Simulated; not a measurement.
**Collinear magnetic orders of MnRh**

Does MnRh prefer parallel or opposed moments?

Method: PBEsol; plane-wave spin-polarised DFT, collinear, default PAW files, self-consistent single point.

Most raw output is cut from this account.

## Step 1: Set-up

The structure is cubic, space group Pm-3m (No. 221). The conventional cell has a = 3.044 Å, b = 3.044 Å, c = 3.044 Å, α = 90.00°, β = 90.00°, γ = 90.00°. Mn has 8 Rh at 2.64 Å nearest. Rh has 8 Mn at 2.64 Å nearest. Farther neighbours are not listed.

## Step 2: Start 1: ferro +

The density is converged from the given moments; the state reached depends on that start.

All moments start parallel, the simplest order.

input.yaml reads:

```yaml
crystal:
  lattice:
    - [3.044, 0.0, 0.0]
    - [0.0, 3.044, 0.0]
    - [0.0, 0.0, 3.044]
  atoms:
    - { symbol: Mn, position: [0.0, 0.0, 0.0], spin: 3.5 }
    - { symbol: Rh, position: [0.5, 0.5, 0.5] }
magnetization:
  spin_polarized: true
kpoints:
  mp_grid: { grid: [12, 12, 12] }
hamiltonian:
  xc: pbesol
scf:
  occupations: { method: fermi_dirac, width: 0.1 }
  lower_state_search: "off"
checkpoint:
  write: ground.run
  compress: false
  write_wavefunctions: false
  write_every: 100000
```

Run with:

```
> dft run input.yaml --threads 2 --pin off --max-ram 5120MiB --backend cpu --events-out ev --progress --plain --runs-dir out
```

Elapsed: 4.5 s, on 2 threads of Arm Neoverse V1, shared host; peak memory 0.34 GiB.

Site moment by atom:

```csv
atom,site moment (μB)
Mn1,3.46
Rh2,0.52
```

The run ends ferromagnetic, with moments up to 3.46 μB.

## Step 3: Run 2 (antiferro q=(1/2,1/2,1/2) +−)

Wavevectors q are in fractions of the reciprocal vectors of the first cell as typed.

Opposed moments come next; the k mesh has the same density, so that energies compare.

The cell is doubled to 4 atoms to hold this order.

input.yaml, the sections that differ from step 2:

```yaml
crystal:
  lattice:
    - [6.088, 0.0, 0.0]
    - [3.044, 3.044, 0.0]
    - [3.044, 0.0, 3.044]
  atoms:
    - { symbol: Mn, position: [0.0, 0.0, 0.0], spin: 3.5 }
    - { symbol: Mn, position: [0.5, 0.0, 0.0], spin: -3.5 }
    - { symbol: Rh, position: [0.75, 0.5, 0.5] }
    - { symbol: Rh, position: [0.25, 0.5, 0.5] }
kpoints:
  mp_grid: { grid: [6, 12, 12] }
# magnetization, hamiltonian, scf, checkpoint: as in step 2
```

Elapsed: 6.4 s, on 2 threads; peak memory 0.45 GiB; 12 s of CPU time.

Site moment by atom:

```csv
atom,site moment (μB)
Mn1,3.49
Mn2,-3.49
Rh3,0.00
Rh4,0.00
```

The run ends antiferromagnetic, with moments up to 3.49 μB, 30.5 meV an atom above the first run in free energy.

## Step 4: Order 3, typed as antiferro q=(0,0,1/2) +−

This order needs a doubled cell of 4 atoms.

This run holds the same structure in another cell (a 6.088 → 3.044 Å, b 4.305 → 3.044 Å, c 4.305 → 6.088 Å, α 60.0 → 90.0°, β 45.0 → 90.0°, γ 45.0 → 90.0°).

input.yaml, the sections that differ from step 3:

```yaml
crystal:
  lattice:
    - [3.044, 0.0, 0.0]
    - [0.0, 3.044, 0.0]
    - [0.0, 0.0, 6.088]
  atoms:
    - { symbol: Mn, position: [0.0, 0.0, 0.0], spin: 3.5 }
    - { symbol: Mn, position: [0.0, 0.0, 0.5], spin: -3.5 }
    - { symbol: Rh, position: [0.5, 0.5, 0.25] }
    - { symbol: Rh, position: [0.5, 0.5, 0.75] }
kpoints:
  mp_grid: { grid: [12, 12, 6] }
# magnetization, hamiltonian, scf, checkpoint: as in step 3
```

The job ended after 19 s (2 threads; peak memory 0.61 GiB).

Site moment by atom:

```csv
atom,site moment (μB)
Mn1,3.52
Mn2,-3.52
Rh3,0.00
Rh4,0.00
```

The run ends antiferromagnetic, with moments up to 3.52 μB, 44.1 meV an atom above the first run in free energy.

## Step 5: Run 4 (antiferro q=(0,1/2,1/2) +−)

The cell is doubled to 4 atoms to hold this order.

This run holds the same structure in another cell (b 3.044 → 6.088 Å, c 6.088 → 4.305 Å, α 90.0 → 45.0°).

input.yaml, the sections that differ from step 4:

```yaml
crystal:
  lattice:
    - [3.044, 0.0, 0.0]
    - [0.0, 6.088, 0.0]
    - [0.0, 3.044, 3.044]
  atoms:
    - { symbol: Mn, position: [0.0, 0.0, 0.0], spin: 3.5 }
    - { symbol: Mn, position: [0.0, 0.5, 0.0], spin: -3.5 }
    - { symbol: Rh, position: [0.5, 0.0, 0.5] }
    - { symbol: Rh, position: [0.5, 0.5, 0.5] }
kpoints:
  mp_grid: { grid: [12, 6, 12] }
# magnetization, hamiltonian, scf, checkpoint: as in step 4
```

Run time: 18 s. Hardware: 2 threads; peak memory 0.61 GiB.

The run ends antiferromagnetic, with moments up to 3.53 μB, 0.961 meV an atom below the first run in free energy.

## Step 6: The states side by side

Lowest of the starts tried; no proof of the ground state. Ranking, by row:

```csv
typed order,final state,order kept,energy over the lowest (meV an atom),energy (meV a magnetic atom),largest moment (μB),net moment (μB a cell),atoms
"antiferro q=(0,1/2,1/2) +-",antiferromagnetic,yes,0,0,3.534,0,4
ferro +,ferromagnetic,yes,0.961,1.922,3.463,4.089,2
"antiferro q=(1/2,1/2,1/2) +-",antiferromagnetic,yes,31.45,62.9,3.492,0,4
"antiferro q=(0,0,1/2) +-",antiferromagnetic,yes,45.04,90.08,3.518,0,4
```

## Step 7: Do the couplings give these energies?

Couplings from a run on the lowest state (constrained moments), the nearest shells, then any above a tenth of the largest J:

```csv
pair,distance (Å),mean J (meV),range within the shell (meV)
Mn–Mn,3.04,-3.29,3.8
Mn–Mn,4.30,0.846,0.46
Mn–Mn,5.27,5.00,0
Mn–Mn,6.09,-3.79,2.6
Mn–Mn,6.81,0.167,0.52
Mn–Mn,7.46,0.279,0.50
Mn–Mn,8.61,-0.0495,0.020
Mn–Mn,9.13,0.109,0.77
```

With E = −Σ J e·e over ordered pairs, summed pair by pair out to 10.54 Å, the orders cost (meV a magnetic atom):

```csv
typed order,self-consistent,from the couplings
"antiferro q=(0,1/2,1/2) +-",0.0,0.0
ferro +,1.9,-14.8
"antiferro q=(1/2,1/2,1/2) +-",62.9,42.0
"antiferro q=(0,0,1/2) +-",90.1,92.8
```

## Step 8: What came out

| Quantity | Value |
| --- | --- |
| lowest state found | antiferromagnetic (typed antiferro q=(0,1/2,1/2) +−) |
| largest site moment in that state | 3.53 μB |
| net moment a cell in that state | 0 μB |
| next state | ferromagnetic, 1.92 meV a magnetic atom higher |

Of the runs that finished, the antiferromagnetic state from the start «antiferro q=(0,1/2,1/2) +−» lies lowest, with moments up to 3.53 μB, 1.9 meV a magnetic atom below the next, a ferromagnetic state. The two lowest states lie so close that the mesh, the functional or spin–orbit coupling could swap them. The moments on Mn change by no more than 3 % between the orders, so they keep their size. A coupling run on the lowest state with moments reads a negative rotation (-59 meV a cell at q = (-0.50, 0.00, 0.29) of its cell, a point of a coarse mesh), so another order, collinear or not, may lie lower; for orders in the ranking the self-consistent energies outweigh this reading. The couplings rank the orders otherwise than the self-consistent runs; why was not tested. The smearing matters: by the energies extrapolated to zero width, «ferro +» would come first. These are free energies at a smearing of 0.1 eV; extrapolated to zero width the step to the next state is -5.62 meV a magnetic atom.

**Limits.** Only free energies at a smearing of 0.1 eV are compared; with states at the Fermi level the differences shift at zero width. Only 4 distinct end states were reached, which is no proof of the ground state: further patterns and wavevectors are not in the ranking. The cell is a database entry; whether it is the phase that this substance takes at low temperature was not checked, so the results belong to this structure alone. The program's own search for lower states was off in the run that this rests on.

[Logs and program files are shortened in this print: banners, set-up blocks, solver, clock and traceback lines can be left out without a mark of their own.]

[Logs are printed without paths, hosts, clocks, repeated set-up lines and the standing remarks that a program may print on its own settings, such as how far it seeks lower states.]

[Hosts, paths, dates, database ids (printed as entryN), source tags and the programs' standing remarks are cut or masked in the printed files.]

[Where a cell is said to come from a database of computed structures, the database is the Materials Project.]
